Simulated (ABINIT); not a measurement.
# AlN (P6_3mc): a self-consistent loop beyond G0W0, cycle by cycle, part 2 of 3

Wanted: G0W0 and self-consistent gaps of AlN (P6_3mc), with the cost of the cycles.

ABINIT 10.8.3; LDA and many-body steps on it, plane waves. Known limits of the many-body steps: not at the basis limit; coarse k mesh.

So far. Step 4 (G0W0): The gap on the mesh goes from 4.26 eV to 5.65 eV, a correction of +1.40 eV. Step 5 (QSGW, cycle 1): Against G0W0 in ABINIT (3×3×2 mesh, 86 bands, screening to 166 eV, Godby-Needs plasmon pole), the gap moves by +0.334 eV.

The database entry behind the starting cell differs from later determinations by our own check (inner coordinate u about 0.002 short), so it need not match the best structure at ambient conditions.

### 6. Screening, 3×3×2 mesh, 86 bands, screening to 166 eV

This step: RPA screening on LDA, plane waves, norm-conserving pseudopotentials.

Contents of run.abi:

```
acell 3*1.0 Angstrom
rprim 
  3.113000000011 -0.000000000003 0.000000000000
  -1.556500000003 2.695937081992 0.000000000000
  0.000000000000 0.000000000000 4.981000000000
ntypat 2
znucl 13 7
natom 4
typat 1 1 2 2
xred 
  0.333333333333 0.666666666667 0.000000000000
  0.666666666667 0.333333333333 0.500000000000
  0.333333333333 0.666666666667 0.380000000000
  0.666666666667 0.333333333333 0.880000000000
pp_dirpath "pseudos"
pseudos "Al.upf, N.upf"
ecut 36
ngkpt 3 3 2
nshiftk 1
shiftk 0 0 0
kptopt 1
chksymbreak 0
istwfk *1
occopt 1
irdwfk 1
optdriver 3
nband 86
ecuteps 6.1
inclvkb 2
awtr 1
symchi 1
gwcalctyp 28
mbpt_sciss 1.973 eV
nqptdm 1
qptdm 
  0 0 0
indata_prefix "in"
outdata_prefix "out"
tmpdata_prefix "tmp"
```

On the command line:

```console
$ OMP_NUM_THREADS=1 mpirun -n 4 abinit run.abi > log
```

Output:

```text
.Version 10.8.3 of ABINIT. v10.8.2 released Aug 2026.

 Symmetries : space group P6_3 m c (#186); Bravais hP (primitive hexag.)
[... echo of the input left out ...]
== DATASET  1 ==================================================================
-   mpi_nproc: 4, omp_nthreads: 1 (-1 if OMP is not activated)

--- !DatasetInfo
iteration_state: {dtset: 1, }
dimensions: {natom: 4, nkpt: 6, mband: 86, nsppol: 1, nspinor: 1, nspden: 1, mpw: 2934, }
cutoff_energies: {ecut:  36.0, pawecutdg:  -1.0, }
electrons: {nelect:   1.60000000E+01, charge:   0.00000000E+00, occopt:   1.00000000E+00, tsmear:   1.00000000E-02, }

 SCREENING: Calculation of the susceptibility and dielectric matrices

 Based on a program developped by R.W. Godby, V. Olevano, G. Onida, and L. Reining.
 Incorporated in ABINIT by V. Olevano, G.-M. Rignanese, and M. Torrent.
.Using double precision arithmetic ; gwpc =  8

[... cell and pseudopotentials left out ...]
--------------------------------------------------------------------------------

 ==== K-mesh for the wavefunctions ====
 Number of points in the irreducible wedge :     6
[... list of points left out ...]
 Together with 12 symmetry operations and time-reversal symmetry
 yields    18 points in the full Brillouin Zone.

 ==== Q-mesh for the screening function ====
 Number of points in the irreducible wedge :     6
[... list of points left out ...]
 Together with 12 symmetry operations and time-reversal symmetry
 yields    18 points in the full Brillouin Zone.

 setmesh: FFT mesh size selected  =    20x   20x   36
          total number of points  =        14400

 vcoul_init : cutoff-mode = AUXILIARY_FUNCTION
 q-points for optical limit:   1
     1)      0.000010    0.000020    0.000030

 Dielectric matrix will be calculated only for some
 selected q points provided by the user through the input variables
 nqptdm and qptdm

- screening: taking advantage of time-reversal symmetry
- Maximum band index for partially occupied states nbvw = 8
- Remaining bands to be divided among processors   nbcw = 78
- Number of bands treated by each node ~19

 rdqps: reading QP wavefunctions of the previous step
        looking for file in_QPS
 file not found, 1st iteration initialized with KS eigenelements

 screening : performing a first self-consistency
 update of the energies in W by a scissor operator
 applying a scissor operator of [eV] :   1.973

 Number of electrons calculated from density =   16.0000; Expected =   16.0000
 average of density, n =  0.056718
 r_s =    1.6146
 omega_plasma =   22.9728 [eV]

 calculating chi0 at frequencies [eV] :
  1    0.000000E+00    0.000000E+00
  2    0.000000E+00    2.297283E+01

--------------------------------------------------------------------------------
  q-point number  1        q = ( 0.000000, 0.000000, 0.000000) [r.l.u.]
--------------------------------------------------------------------------------
[... chi0 elements left out ...]
 For q-point:  0.000010 0.000020 0.000030
  dielectric constant =   4.2447
  dielectric constant without local fields =   4.5999

  Average fulfillment of the sum rule on Im[epsilon] for q-point    1 :     81.66  [%]
[... wings left out ...]
== END DATASET(S) ==============================================================
================================================================================

 -outvars: echo values of variables after computation  --------
           etotal      0.0000000000E+00
            nband          86
             nkpt           6
          spgroup         186
 [... the other variables as echoed above ...]

 Calculation completed.
```

It took 4 s on 4 MPI ranks of Arm Neoverse V1, shared host; peak memory 0.4 GiB; 16 s of CPU time.

Numbers from this step:

```
ε∞ with local fields, on this mesh, along the program's q direction : 4.245
the same without local fields                                       : 4.600
plasma frequency                                                    : 22.97 eV
plane waves in the screening matrix                                 : 197
```

This screening uses the functional's bands under a rigid shift, the mean opening of the cycle before.

### 7. Screening, 3×3×2 mesh, 86 bands, screening to 166 eV

This step: RPA screening on LDA from quasiparticle energies and orbitals, plane waves, norm-conserving pseudopotentials.

Edit run.abi of step 6 so:

```diff
@@ -31,7 +31,11 @@
 symchi 1
+irdqps 1
 gwcalctyp 28
-mbpt_sciss 1.973 eV
-nqptdm 1
+nqptdm 5
 qptdm 
-  0 0 0
+  0.3333333333 0.0000000000 0.0000000000
+  0.3333333333 0.3333333333 0.0000000000
+  0.0000000000 0.0000000000 0.5000000000
+  0.3333333333 0.0000000000 0.5000000000
+  0.3333333333 0.3333333333 0.5000000000
 indata_prefix "in"
```

Contents of mrgscr.stdin:

```
2
merged
q0_SCR
out_SCR
1
```

On the command line:

```console
$ OMP_NUM_THREADS=1 mpirun -n 4 abinit run.abi > log; mrgscr < mrgscr.stdin
```

Output:

```text
.Version 10.8.3 of ABINIT. v10.8.2 released Aug 2026.

 Symmetries : space group P6_3 m c (#186); Bravais hP (primitive hexag.)
[... echo of the input left out ...]
== DATASET  1 ==================================================================
-   mpi_nproc: 4, omp_nthreads: 1 (-1 if OMP is not activated)

--- !DatasetInfo
iteration_state: {dtset: 1, }
dimensions: {natom: 4, nkpt: 6, mband: 86, nsppol: 1, nspinor: 1, nspden: 1, mpw: 2934, }
cutoff_energies: {ecut:  36.0, pawecutdg:  -1.0, }
[...]
q-point number  1        q = ( 0.333333, 0.000000, 0.000000) [r.l.u.]
--------------------------------------------------------------------------------
[... chi0 elements left out ...]
  Average fulfillment of the sum rule on Im[epsilon] for q-point    2 :     89.61  [%]

--------------------------------------------------------------------------------
  q-point number  2        q = ( 0.333333, 0.333333, 0.000000) [r.l.u.]
--------------------------------------------------------------------------------
[... chi0 elements left out ...]
  Average fulfillment of the sum rule on Im[epsilon] for q-point    3 :     85.68  [%]

 [... 3 further q-points ...]
```

The job ended after 4.8 s (4 MPI ranks; peak memory 0.41 GiB).

This step gave:

```yaml
plasma_frequency: 22.97 eV
plane_waves_in_the_screening_matrix: 197
```

This screening reads the quasiparticle levels of the cycle before.

### 8. QSGW, cycle 2

The corrected levels of the last cycle go back in.

This step: QSGW on LDA, plane waves, norm-conserving pseudopotentials.

Edit run.abi of step 7 so:

```diff
@@ -25,12 +25,10 @@
 irdwfk 1
-optdriver 3
+optdriver 4
 nband 86
-ecuteps 6.1
-inclvkb 2
-awtr 1
-symchi 1
-irdqps 1
 gwcalctyp 28
-nqptdm 5
-qptdm 
+ecutsigx 36
+symsigma 0
+nkptgw 6
+kptgw 
+  0.0000000000 0.0000000000 0.0000000000
   0.3333333333 0.0000000000 0.0000000000
@@ -40,2 +38,14 @@
   0.3333333333 0.3333333333 0.5000000000
+bdgw 
+  1 22
+  1 22
+  1 22
+  1 22
+  1 22
+  1 22
+ecuteps 6.1
+irdscr 1
+ppmodel 1
+irdqps 1
+rhoqpmix 0.3
 indata_prefix "in"
```

On the command line:

```console
$ OMP_NUM_THREADS=1 mpirun -n 4 abinit run.abi > log
```

Output:

```text
.Version 10.8.3 of ABINIT. v10.8.2 released Aug 2026.

 Symmetries : space group P6_3 m c (#186); Bravais hP (primitive hexag.)
[... echo of the input left out ...]
== DATASET  1 ==================================================================
-   mpi_nproc: 4, omp_nthreads: 1 (-1 if OMP is not activated)

--- !DatasetInfo
iteration_state: {dtset: 1, }
dimensions: {natom: 4, nkpt: 6, mband: 86, nsppol: 1, nspinor: 1, nspden: 1, mpw: 2934, }
cutoff_energies: {ecut:  36.0, pawecutdg:  -1.0, }
[...]
.  kptgw no:  4; Maximum DeltaE = (  -0.408  -0.007) for band index:  2
.  kptgw no:  5; Maximum DeltaE = (  -0.583   0.018) for band index:  2
.  kptgw no:  6; Maximum DeltaE = (  -0.493   0.020) for band index:  2

== END DATASET(S) ==============================================================
================================================================================

 -outvars: echo values of variables after computation  --------
           etotal      0.0000000000E+00
            nband          86
             nkpt           6
          spgroup         186
 [... the other variables as echoed above ...]

 Calculation completed.
```

Elapsed: 42 s, on 4 MPI ranks; peak memory 0.79 GiB; 2.8 min of CPU time.

Numbers from this step:

* quasiparticle gap on the mesh: 6.242 eV
* gap of the density functional on the mesh: 4.255 eV
* k of the valence top: 0, 0, 0
* k of the conduction bottom: 0, 0, 0
* least direct quasiparticle gap on the computed points: 6.242 eV

Against the cycle before, the gap moves by +0.254 eV.

### 9. Screening, 3×3×2 mesh, 86 bands, screening to 166 eV

This step: RPA screening on LDA, plane waves, norm-conserving pseudopotentials.

Contents of run.abi:

```
acell 3*1.0 Angstrom
rprim 
  3.113000000011 -0.000000000003 0.000000000000
  -1.556500000003 2.695937081992 0.000000000000
  0.000000000000 0.000000000000 4.981000000000
ntypat 2
znucl 13 7
natom 4
typat 1 1 2 2
xred 
  0.333333333333 0.666666666667 0.000000000000
  0.666666666667 0.333333333333 0.500000000000
  0.333333333333 0.666666666667 0.380000000000
  0.666666666667 0.333333333333 0.880000000000
pp_dirpath "pseudos"
pseudos "Al.upf, N.upf"
ecut 36
ngkpt 3 3 2
nshiftk 1
shiftk 0 0 0
kptopt 1
chksymbreak 0
istwfk *1
occopt 1
irdwfk 1
optdriver 3
nband 86
ecuteps 6.1
inclvkb 2
awtr 1
symchi 1
gwcalctyp 28
mbpt_sciss 2.258 eV
nqptdm 1
qptdm 
  0 0 0
indata_prefix "in"
outdata_prefix "out"
tmpdata_prefix "tmp"
```

Output:

```text
.Version 10.8.3 of ABINIT. v10.8.2 released Aug 2026.

 Symmetries : space group P6_3 m c (#186); Bravais hP (primitive hexag.)
[... echo of the input left out ...]
== DATASET  1 ==================================================================
-   mpi_nproc: 4, omp_nthreads: 1 (-1 if OMP is not activated)

--- !DatasetInfo
iteration_state: {dtset: 1, }
dimensions: {natom: 4, nkpt: 6, mband: 86, nsppol: 1, nspinor: 1, nspden: 1, mpw: 2934, }
cutoff_energies: {ecut:  36.0, pawecutdg:  -1.0, }
[...]
[... chi0 elements left out ...]
 For q-point:  0.000010 0.000020 0.000030
  dielectric constant =   4.1621
  dielectric constant without local fields =   4.5034

  Average fulfillment of the sum rule on Im[epsilon] for q-point    1 :     82.46  [%]
[... wings left out ...]
== END DATASET(S) ==============================================================
================================================================================

 -outvars: echo values of variables after computation  --------
           etotal      0.0000000000E+00
            nband          86
             nkpt           6
          spgroup         186
 [... the other variables as echoed above ...]

 Calculation completed.
```

Wall time 4 s (4 MPI ranks); peak memory 0.4 GiB.

This step gave:

| Quantity | Value |
| --- | --- |
| ε∞ with local fields, on this mesh, along the program's q direction | 4.162 |
| the same without local fields | 4.503 |
| plasma frequency | 22.97 eV |
| plane waves in the screening matrix | 197 |

This screening uses the functional's bands under a rigid shift, the mean opening of the cycle before.

### 10. Screening, 3×3×2 mesh, 86 bands, screening to 166 eV

This step: RPA screening on LDA from quasiparticle energies and orbitals, plane waves, norm-conserving pseudopotentials.

Edit run.abi of step 9 so:

```diff
@@ -31,7 +31,11 @@
 symchi 1
+irdqps 1
 gwcalctyp 28
-mbpt_sciss 2.258 eV
-nqptdm 1
+nqptdm 5
 qptdm 
-  0 0 0
+  0.3333333333 0.0000000000 0.0000000000
+  0.3333333333 0.3333333333 0.0000000000
+  0.0000000000 0.0000000000 0.5000000000
+  0.3333333333 0.0000000000 0.5000000000
+  0.3333333333 0.3333333333 0.5000000000
 indata_prefix "in"
```

mrgscr.stdin is that of step 7.

On the command line:

```console
$ OMP_NUM_THREADS=1 mpirun -n 4 abinit run.abi > log; mrgscr < mrgscr.stdin
```

Output:

```text
.Version 10.8.3 of ABINIT. v10.8.2 released Aug 2026.

 Symmetries : space group P6_3 m c (#186); Bravais hP (primitive hexag.)
[... echo of the input left out ...]
== DATASET  1 ==================================================================
-   mpi_nproc: 4, omp_nthreads: 1 (-1 if OMP is not activated)

--- !DatasetInfo
iteration_state: {dtset: 1, }
dimensions: {natom: 4, nkpt: 6, mband: 86, nsppol: 1, nspinor: 1, nspden: 1, mpw: 2934, }
cutoff_energies: {ecut:  36.0, pawecutdg:  -1.0, }
[...]
q-point number  1        q = ( 0.333333, 0.000000, 0.000000) [r.l.u.]
--------------------------------------------------------------------------------
[... chi0 elements left out ...]
  Average fulfillment of the sum rule on Im[epsilon] for q-point    2 :     90.44  [%]

--------------------------------------------------------------------------------
  q-point number  2        q = ( 0.333333, 0.333333, 0.000000) [r.l.u.]
--------------------------------------------------------------------------------
[... chi0 elements left out ...]
  Average fulfillment of the sum rule on Im[epsilon] for q-point    3 :     86.43  [%]

 [... 3 further q-points ...]
```

It took 4.8 s on 4 MPI ranks; peak memory 0.41 GiB; 19 s of CPU time.

Numbers from this step:

```
plasma frequency                    : 22.97 eV
plane waves in the screening matrix : 197
```

This screening reads the quasiparticle levels of the cycle before.

### 11. QSGW, cycle 3

This step: QSGW on LDA, plane waves, norm-conserving pseudopotentials.

Edit run.abi of step 10 so:

```diff
@@ -25,12 +25,10 @@
 irdwfk 1
-optdriver 3
+optdriver 4
 nband 86
-ecuteps 6.1
-inclvkb 2
-awtr 1
-symchi 1
-irdqps 1
 gwcalctyp 28
-nqptdm 5
-qptdm 
+ecutsigx 36
+symsigma 0
+nkptgw 6
+kptgw 
+  0.0000000000 0.0000000000 0.0000000000
   0.3333333333 0.0000000000 0.0000000000
@@ -40,2 +38,14 @@
   0.3333333333 0.3333333333 0.5000000000
+bdgw 
+  1 22
+  1 22
+  1 22
+  1 22
+  1 22
+  1 22
+ecuteps 6.1
+irdscr 1
+ppmodel 1
+irdqps 1
+rhoqpmix 0.3
 indata_prefix "in"
```

On the command line:

```console
$ OMP_NUM_THREADS=1 mpirun -n 4 abinit run.abi > log
```

Output:

```text
.Version 10.8.3 of ABINIT. v10.8.2 released Aug 2026.

 Symmetries : space group P6_3 m c (#186); Bravais hP (primitive hexag.)
[... echo of the input left out ...]
== DATASET  1 ==================================================================
-   mpi_nproc: 4, omp_nthreads: 1 (-1 if OMP is not activated)

--- !DatasetInfo
iteration_state: {dtset: 1, }
dimensions: {natom: 4, nkpt: 6, mband: 86, nsppol: 1, nspinor: 1, nspden: 1, mpw: 2934, }
cutoff_energies: {ecut:  36.0, pawecutdg:  -1.0, }
[...]
.  kptgw no:  4; Maximum DeltaE = (  -0.453   0.017) for band index:  2
.  kptgw no:  5; Maximum DeltaE = (  -0.109  -0.000) for band index:  8
.  kptgw no:  6; Maximum DeltaE = (  -0.146   0.008) for band index:  2

== END DATASET(S) ==============================================================
================================================================================

 -outvars: echo values of variables after computation  --------
           etotal      0.0000000000E+00
            nband          86
             nkpt           6
          spgroup         186
 [... the other variables as echoed above ...]

 Calculation completed.
```

Wall time 42 s (4 MPI ranks); peak memory 0.79 GiB; 2.8 min of CPU time.

This step gave:

| Property | Result |
| --- | --- |
| quasiparticle gap on the mesh | 6.395 eV |
| gap of the density functional on the mesh | 4.255 eV |
| k of the valence top | 0, 0, 0 |
| k of the conduction bottom | 0, 0, 0 |
| least direct quasiparticle gap on the computed points | 6.395 eV |

Against the cycle before, the gap moves by +0.153 eV.

### 12. Screening, 3×3×2 mesh, 86 bands, screening to 166 eV

This step: RPA screening on LDA, plane waves, norm-conserving pseudopotentials.

Contents of run.abi:

```
acell 3*1.0 Angstrom
rprim 
  3.113000000011 -0.000000000003 0.000000000000
  -1.556500000003 2.695937081992 0.000000000000
  0.000000000000 0.000000000000 4.981000000000
ntypat 2
znucl 13 7
natom 4
typat 1 1 2 2
xred 
  0.333333333333 0.666666666667 0.000000000000
  0.666666666667 0.333333333333 0.500000000000
  0.333333333333 0.666666666667 0.380000000000
  0.666666666667 0.333333333333 0.880000000000
pp_dirpath "pseudos"
pseudos "Al.upf, N.upf"
ecut 36
ngkpt 3 3 2
nshiftk 1
shiftk 0 0 0
kptopt 1
chksymbreak 0
istwfk *1
occopt 1
irdwfk 1
optdriver 3
nband 86
ecuteps 6.1
inclvkb 2
awtr 1
symchi 1
gwcalctyp 28
mbpt_sciss 2.419 eV
nqptdm 1
qptdm 
  0 0 0
indata_prefix "in"
outdata_prefix "out"
tmpdata_prefix "tmp"
```

Output:

```text
.Version 10.8.3 of ABINIT. v10.8.2 released Aug 2026.

 Symmetries : space group P6_3 m c (#186); Bravais hP (primitive hexag.)
[... echo of the input left out ...]
== DATASET  1 ==================================================================
-   mpi_nproc: 4, omp_nthreads: 1 (-1 if OMP is not activated)

--- !DatasetInfo
iteration_state: {dtset: 1, }
dimensions: {natom: 4, nkpt: 6, mband: 86, nsppol: 1, nspinor: 1, nspden: 1, mpw: 2934, }
cutoff_energies: {ecut:  36.0, pawecutdg:  -1.0, }
[...]
[... chi0 elements left out ...]
 For q-point:  0.000010 0.000020 0.000030
  dielectric constant =   4.1174
  dielectric constant without local fields =   4.4513

  Average fulfillment of the sum rule on Im[epsilon] for q-point    1 :     82.91  [%]
[... wings left out ...]
== END DATASET(S) ==============================================================
================================================================================

 -outvars: echo values of variables after computation  --------
           etotal      0.0000000000E+00
            nband          86
             nkpt           6
          spgroup         186
 [... the other variables as echoed above ...]

 Calculation completed.
```

Run time: 3.9 s. Hardware: 4 MPI ranks; peak memory 0.4 GiB; 15 s of CPU time.

Numbers from this step:

| Quantity | Value |
| --- | --- |
| ε∞ with local fields, on this mesh, along the program's q direction | 4.117 |
| the same without local fields | 4.451 |
| plasma frequency | 22.97 eV |
| plane waves in the screening matrix | 197 |

This screening uses the functional's bands under a rigid shift, the mean opening of the cycle before.

### 13. Screening, 3×3×2 mesh, 86 bands, screening to 166 eV

This step: RPA screening on LDA from quasiparticle energies and orbitals, plane waves, norm-conserving pseudopotentials.

Edit run.abi of step 12 so:

```diff
@@ -31,7 +31,11 @@
 symchi 1
+irdqps 1
 gwcalctyp 28
-mbpt_sciss 2.419 eV
-nqptdm 1
+nqptdm 5
 qptdm 
-  0 0 0
+  0.3333333333 0.0000000000 0.0000000000
+  0.3333333333 0.3333333333 0.0000000000
+  0.0000000000 0.0000000000 0.5000000000
+  0.3333333333 0.0000000000 0.5000000000
+  0.3333333333 0.3333333333 0.5000000000
 indata_prefix "in"
```

mrgscr.stdin is that of step 10.

On the command line:

```console
$ OMP_NUM_THREADS=1 mpirun -n 4 abinit run.abi > log; mrgscr < mrgscr.stdin
```

Output:

```text
.Version 10.8.3 of ABINIT. v10.8.2 released Aug 2026.

 Symmetries : space group P6_3 m c (#186); Bravais hP (primitive hexag.)
[... echo of the input left out ...]
== DATASET  1 ==================================================================
-   mpi_nproc: 4, omp_nthreads: 1 (-1 if OMP is not activated)

--- !DatasetInfo
iteration_state: {dtset: 1, }
dimensions: {natom: 4, nkpt: 6, mband: 86, nsppol: 1, nspinor: 1, nspden: 1, mpw: 2934, }
cutoff_energies: {ecut:  36.0, pawecutdg:  -1.0, }
[...]
q-point number  1        q = ( 0.333333, 0.000000, 0.000000) [r.l.u.]
--------------------------------------------------------------------------------
[... chi0 elements left out ...]
  Average fulfillment of the sum rule on Im[epsilon] for q-point    2 :     90.60  [%]

--------------------------------------------------------------------------------
  q-point number  2        q = ( 0.333333, 0.333333, 0.000000) [r.l.u.]
--------------------------------------------------------------------------------
[... chi0 elements left out ...]
  Average fulfillment of the sum rule on Im[epsilon] for q-point    3 :     86.57  [%]

 [... 3 further q-points ...]
```

Run time: 4.7 s. Hardware: 4 MPI ranks; peak memory 0.41 GiB.

Numbers from this step:

```yaml
plasma_frequency: 22.97 eV
plane_waves_in_the_screening_matrix: 197
```

This screening reads the quasiparticle levels of the cycle before.

(Part 2 of 3 ends here.)

[Paths, hosts, dates, memory and timing lines, banners, echoed tables and standing remarks are left out of the program output.]

[Logs are printed without paths, hosts, clocks, repeated set-up lines and the standing remarks that a program may print on its own settings, such as how far it seeks lower states.]

[Runs of the session that timed out or met a known fault of the program may be left out.]

[Hosts, paths, dates, database ids (printed as entryN), source tags and the programs' standing remarks are cut or masked in the printed files.]

[G0W0 gaps are taken among the corrected bands and points alone; a level outside them can change the order at an edge.]

[Where the unnamed code stands beside ABINIT at settings called matched, ABINIT's density can come from a denser mesh and the files from another edition; pairs whose starting gaps differed by over 0.03 eV were left out, so agreement reads better than it is.]
